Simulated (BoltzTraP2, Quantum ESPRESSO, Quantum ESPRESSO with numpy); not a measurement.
# LiHF2: band edges, effective masses and transport, part 5 of 5

How do electrons and holes move in LiHF2? Find the band edges, their curvature and the transport coefficients against doping.

Quantum ESPRESSO 7.5; DFT PBEsol, scalar-relativistic, plane waves, PseudoDojo norm-conserving pseudopotentials.

So far. Step 6 (Bands along a path): On this path the gap is indirect, 8.22 eV, with the valence top at A and the conduction bottom at Γ. The least direct gap is 8.43 eV. Step 7 (Curvature at the band edges): The refined gap is 8.221 eV, within a few meV of the value on the ground-state mesh.

**8. Boltzmann transport at constant relaxation time**

Boltzmann transport with one relaxation time: doping only moves the chemical potential, and τ drops out of the Seebeck and Hall coefficients.

This step: DFT PBEsol, scalar-relativistic, plane waves, PseudoDojo norm-conserving pseudopotentials (Quantum ESPRESSO with numpy post-processing).

This step gave:

```yaml
hole_density_of_states_mass_at_300_k: 14.2 m_e, all valleys
electron_density_of_states_mass_at_300_k: 0.753 m_e, all valleys; rough where light
gap_used: 8.221 eV
```

Rigid bands, constant relaxation time; rows that the mesh does not resolve are left out. Transport, by row, the first 40 of 46 rows:

```csv
T (K),"doping (cm^-3, + holes)",mu - E_VBM (eV),S x (uV/K),S y (uV/K),S z (uV/K),sigma/tau x (1/(Ω m s)),sigma/tau y (1/(Ω m s)),sigma/tau z (1/(Ω m s)),kappa_e/tau x (W/(m K s)),kappa_e/tau y (W/(m K s)),kappa_e/tau z (W/(m K s)),S² sigma/tau x (W/(m K² s)),S² sigma/tau y (W/(m K² s)),S² sigma/tau z (W/(m K² s)),"R_H, B along z (cm³/C)",Lorenz number (1e-8 V²/K²),conductivity mass (m_e),minority/majority carriers,mean S with tau ~ 1/DOS (uV/K)
300,-1.00e21,8.674,-26.3,-26.2,-23.5,3.48e19,3.46e19,2.88e19,2.49e14,2.47e14,2.09e14,2.40e10,2.37e10,1.59e10,-0.0062,2.39,0.86,2.60e-146,-12.3
300,-3.00e20,8.431,-52.2,-50.4,-49.9,1.08e19,1.10e19,9.97e18,7.55e13,7.67e13,6.90e13,2.95e10,2.79e10,2.48e10,-0.0208,2.32,0.798,1.00e-141,-32.4
300,-1.00e19,8.214,-264.3,-258.8,-261.5,3.58e17,4.00e17,3.56e17,2.08e12,2.25e12,2.01e12,2.50e10,2.68e10,2.43e10,-0.625,1.9,0.759,1.40e-136,-214.7
300,-3.00e18,8.179,-364.7,-359.3,-362.1,1.07e17,1.21e17,1.07e17,6.14e11,6.66e11,5.94e11,1.43e10,1.56e10,1.40e10,-2.08,1.87,0.758,1.80e-135,-312
300,-1.00e18,8.149,-458.4,-453,-455.8,3.57e16,4.02e16,3.56e16,2.04e11,2.21e11,1.97e11,7.50e9,8.26e9,7.40e9,-6.25,1.86,0.758,1.70e-134,-404.8
300,-1.00e17,8.089,-656.3,-651,-653.8,3.57e15,4.03e15,3.56e15,2.03e10,2.20e10,1.97e10,1.54e9,1.71e9,1.52e9,-62.5,1.85,0.758,1.70e-132,-602.4
300,1.00e17,0.2457,1017,1012,1024,6.71e14,6.81e14,5.58e14,3.43e9,3.49e9,3.13e9,6.94e8,6.98e8,5.86e8,44.5,1.76,4.43,1.70e-132,982.4
300,1.00e18,0.1862,818.5,813.9,825.8,6.71e15,6.81e15,5.58e15,3.43e10,3.49e10,3.13e10,4.50e9,4.51e9,3.81e9,4.45,1.76,4.43,1.70e-134,784
300,3.00e18,0.1578,723.9,719.3,731.1,2.01e16,2.04e16,1.68e16,1.03e11,1.05e11,9.40e10,1.05e10,1.06e10,8.95e9,1.48,1.76,4.43,1.90e-135,689.3
300,1.00e19,0.1266,620.2,615.6,627.4,6.71e16,6.81e16,5.58e16,3.43e11,3.50e11,3.13e11,2.58e10,2.58e10,2.20e10,0.445,1.76,4.43,1.70e-136,585.7
300,3.00e19,0.0981,525.6,521,532.9,2.01e17,2.04e17,1.68e17,1.03e12,1.05e12,9.41e11,5.56e10,5.54e10,4.76e10,0.148,1.76,4.43,1.90e-137,491.2
300,1.00e20,0.0664,422.2,417.7,429.6,6.70e17,6.79e17,5.58e17,3.45e12,3.50e12,3.14e12,1.19e11,1.19e11,1.03e11,0.0444,1.76,4.43,1.70e-138,388.1
300,3.00e20,0.0365,328.5,324.4,336.3,2.01e18,2.03e18,1.67e18,1.04e13,1.06e13,9.49e12,2.17e11,2.13e11,1.89e11,0.0147,1.78,4.44,1.70e-139,295.3
300,1.00e21,0,228.2,224.9,237.1,6.66e18,6.66e18,5.59e18,3.57e13,3.59e13,3.24e13,3.46e11,3.37e11,3.14e11,0.00434,1.83,4.47,1.30e-140,197.5
600,-1.00e21,8.669,-49,-49.3,-42.6,3.45e19,3.44e19,2.85e19,4.87e14,4.87e14,3.94e14,8.28e10,8.33e10,5.17e10,-0.00623,2.34,0.868,5.30e-73,-25.8
600,-3.00e20,8.421,-98.5,-95.9,-92.8,1.08e19,1.09e19,9.77e18,1.40e14,1.43e14,1.24e14,1.04e11,1.00e11,8.43e10,-0.0208,2.16,0.808,2.20e-70,-65.2
600,-1.00e20,8.297,-168.5,-163.7,-162.9,3.60e18,3.76e18,3.40e18,4.36e13,4.52e13,3.97e13,1.02e11,1.01e11,9.02e10,-0.0624,1.99,0.785,7.00e-69,-126.9
600,-3.00e19,8.21,-261.7,-255.9,-256.2,1.08e18,1.15e18,1.04e18,1.25e13,1.31e13,1.15e13,7.40e10,7.52e10,6.79e10,-0.208,1.89,0.777,1.30e-67,-214.2
600,-1.00e19,8.145,-353.1,-347,-347.6,3.60e17,3.85e17,3.46e17,4.11e12,4.30e12,3.78e12,4.49e10,4.63e10,4.19e10,-0.624,1.86,0.775,1.30e-66,-303.1
600,-3.00e18,8.08,-455.7,-449.5,-450.2,1.08e17,1.16e17,1.04e17,1.22e12,1.28e12,1.13e12,2.24e10,2.34e10,2.11e10,-2.08,1.85,0.774,1.60e-65,-404.7
600,-1.00e18,8.023,-550,-543.8,-544.6,3.60e16,3.86e16,3.47e16,4.08e11,4.27e11,3.76e11,1.09e10,1.14e10,1.03e10,-6.24,1.85,0.774,1.40e-64,-498.7
600,-1.00e17,7.903,-748.3,-742,-742.9,3.60e15,3.86e15,3.47e15,4.07e10,4.27e10,3.75e10,2.01e9,2.13e9,1.92e9,-62.4,1.84,0.774,1.40e-62,-696.9
600,1.00e17,0.5406,1093,1091,1107,6.30e14,6.23e14,5.71e14,5.60e9,5.56e9,5.86e9,7.52e8,7.41e8,7.00e8,39.8,1.56,4.64,1.40e-62,1060
600,1.00e18,0.4215,894.6,892.8,908.8,6.30e15,6.23e15,5.71e15,5.60e10,5.56e10,5.86e10,5.04e9,4.96e9,4.72e9,3.98,1.56,4.64,1.40e-64,861.6
600,3.00e18,0.3647,800,798.1,814.2,1.89e16,1.87e16,1.71e16,1.68e11,1.67e11,1.76e11,1.21e10,1.19e10,1.14e10,1.33,1.56,4.64,1.60e-65,767
600,1.00e19,0.3024,696.2,694.4,710.4,6.30e16,6.23e16,5.71e16,5.60e11,5.56e11,5.86e11,3.05e10,3.00e10,2.88e10,0.398,1.56,4.64,1.40e-66,663.2
600,3.00e19,0.2455,601.6,599.7,615.8,1.89e17,1.87e17,1.71e17,1.68e12,1.67e12,1.76e12,6.83e10,6.72e10,6.49e10,0.132,1.56,4.64,1.60e-67,568.6
600,1.00e20,0.1828,497.9,496.1,512.2,6.29e17,6.22e17,5.71e17,5.61e12,5.57e12,5.87e12,1.56e11,1.53e11,1.50e11,0.0397,1.56,4.64,1.40e-68,465
600,3.00e20,0.1249,403.6,401.8,417.8,1.88e18,1.86e18,1.71e18,1.68e13,1.67e13,1.76e13,3.07e11,3.01e11,2.99e11,0.0132,1.56,4.64,1.50e-69,370.9
600,1.00e21,0.0586,300.8,299.3,315.2,6.25e18,6.16e18,5.72e18,5.64e13,5.59e13,5.93e13,5.66e11,5.52e11,5.69e11,0.00391,1.58,4.66,1.30e-70,268.8
900,-1.00e21,8.66,-72.5,-72.8,-62.4,3.43e19,3.42e19,2.80e19,7.05e14,7.07e14,5.43e14,1.80e11,1.81e11,1.09e11,-0.00623,2.25,0.876,2.00e-48,-39.5
900,-3.00e20,8.402,-136.5,-134.2,-128.3,1.07e19,1.08e19,9.51e18,1.99e14,2.03e14,1.68e14,1.99e11,1.94e11,1.57e11,-0.0208,2.05,0.82,1.80e-46,-95.2
900,-1.00e20,8.261,-215.8,-211.6,-207.9,3.58e18,3.68e18,3.30e18,6.32e13,6.51e13,5.46e13,1.67e11,1.65e11,1.42e11,-0.0624,1.93,0.801,3.40e-45,-168.7
900,-3.00e19,8.147,-313.5,-308.5,-305.7,1.08e18,1.12e18,1.00e18,1.85e13,1.91e13,1.61e13,1.06e11,1.06e11,9.37e10,-0.208,1.87,0.794,4.90e-44,-263.1
900,-1.00e19,8.056,-406.3,-401.1,-398.7,3.59e17,3.74e17,3.35e17,6.11e12,6.33e12,5.34e12,5.92e10,6.02e10,5.33e10,-0.624,1.85,0.792,4.80e-43,-354.8
900,-3.00e18,7.96,-509.4,-504.1,-501.8,1.08e17,1.12e17,1.01e17,1.83e12,1.89e12,1.60e12,2.79e10,2.86e10,2.54e10,-2.08,1.84,0.791,5.50e-42,-457.5
900,-1.00e18,7.875,-603.9,-598.6,-596.3,3.59e16,3.75e16,3.36e16,6.09e11,6.31e11,5.32e11,1.31e10,1.34e10,1.19e10,-6.24,1.84,0.791,4.90e-41,-551.8
900,-1.00e17,7.696,-802.3,-796.9,-794.6,3.59e15,3.75e15,3.36e15,6.08e10,6.30e10,5.32e10,2.31e9,2.38e9,2.12e9,-62.4,1.84,0.791,5.00e-39,-750.1
900,1.00e17,0.8555,1132,1131,1152,5.70e14,5.59e14,5.59e14,6.67e9,6.54e9,8.13e9,7.30e8,7.15e8,7.43e8,36.7,1.4,5.01,5.00e-39,-
900,1.00e18,0.6769,933.5,932.4,953.7,5.70e15,5.59e15,5.59e15,6.67e10,6.54e10,8.13e10,4.96e9,4.86e9,5.09e9,3.67,1.41,5.01,5.00e-41,904.2
```

Mean of the diagonal. The Seebeck coefficient by p-type doping:

```csv
p-type doping (cm^-3),300 K (μV/K),600 K (μV/K),900 K (μV/K)
1.0e17,1018,1097,1138
1.0e18,819,899,940
3.0e18,725,804,845
1.0e19,621,700,742
3.0e19,526,606,647
1.0e20,423,502,543
3.0e20,330,408,449
1.0e21,230,305,345
```

The density of states has structure finer than the step of the table below, so its rows give means over 0.25 eV, whole bins alone (the curve runs from -1.5 to 9.7 eV). Peaks (eV: height): -0.420: 9.07.

Table of density of states by energy, zero at the valence-band maximum; means over each step:

```csv
energy (eV),density of states (states/eV/cell)
-1.25,4.29
-1.00,5.08
-0.75,5.47
-0.50,7.24
-0.25,5.02
0.00,1.27
0.25,0
0.50,0
0.75,0
1.00,0
1.25,0
1.50,0
1.75,0
2.00,0
2.25,0
2.50,0
2.75,0
3.00,0
3.25,0
3.50,0
3.75,0
4.00,0
4.25,0
4.50,0
4.75,0
5.00,0
5.25,0
5.50,0
5.75,0
6.00,0
6.25,0
6.50,0
6.75,0
7.00,0
7.25,0
7.50,0
7.75,0
8.00,0
8.25,0.0251
8.50,0.0854
8.75,0.134
9.00,0.186
9.25,0.265
9.50,0.294
```

Settings: bands on 12×12×6 points, 1331 star functions (5 a point), sums on 63×63×33; no shift of the gap.

The thermal density-of-states mass of electrons, 0.75 mₑ, agrees with 0.74 mₑ from the curvature and the valley count.

**9. Results**

```
gap                                                      : 8.221 eV, indirect
valence-band maximum                                     : A
conduction-band minimum                                  : Γ
electron masses (mₑ)                                     : 0.737, 0.738, 0.76
hole masses along [100], from the top branch down (mₑ)   : 25.6, 1.81
hole masses along [001], from the top branch down (mₑ)   : 5.13, 6.69
Seebeck coefficient at 300 K, n-type 1e19 cm⁻³ (x, y, z) : -264, -259, -262 µV/K
Seebeck coefficient at 300 K, p-type 1e19 cm⁻³ (x, y, z) : 620, 616, 627 µV/K
```

LiHF2 has an indirect gap of 8.22 eV at this level, from A to Γ, with conductivity masses of 0.74 mₑ (from the curvature) for electrons and 4.4 mₑ (thermal average) for holes. The conduction valley is nearly isotropic. Between 1e17 and 1e18 cm⁻³ the Seebeck coefficient of holes falls by 198 µV/K, the (k/e) ln 10 = 198 µV/K a decade of a non-degenerate gas. Holes this heavy tend to trap themselves as small polarons, for which band transport fails. Holes in wide-gap halides tend to trap themselves and hop, and such crystals are hard to dope, so the p-type rows are formal. Semilocal functionals usually give gaps that are too small, and light masses that are too light along with them.

Wall times in the study that this comes from, which may hold more runs than are used here (Quantum ESPRESSO's pw.x, PBEsol, LiHF2, 4 atoms, cutoff 84 Ry), all on 4 MPI ranks of Arm Neoverse V2, shared host:

| run | k-mesh | dense mesh | runs | wall time |
| --- | --- | --- | --- | --- |
| SCF | 8×8×4 | – | 1 | 9.5 s |
| cell relaxation | 8×8×6 | – | 1 | 4.2 min |
| SCF | 8×8×6 | – | 1 | 15 s |
| states at fixed density | 12×12×6 | 12×12×6 | 1 | 22 s |
| bands at fixed density | – | – | 2 | 7.6 to 11 s each |

Each time is that of one step. Some steps read the files of earlier runs, which need not all be listed here.

[Launcher and loader lines and one remark on files are left out of these logs.]

[Logs are printed without paths, hosts, clocks, repeated set-up lines and the standing remarks that a program may print on its own settings, such as how far it seeks lower states.]

[Hosts, paths, dates, database ids (printed as entryN), source tags and the programs' standing remarks are cut or masked in the printed files.]
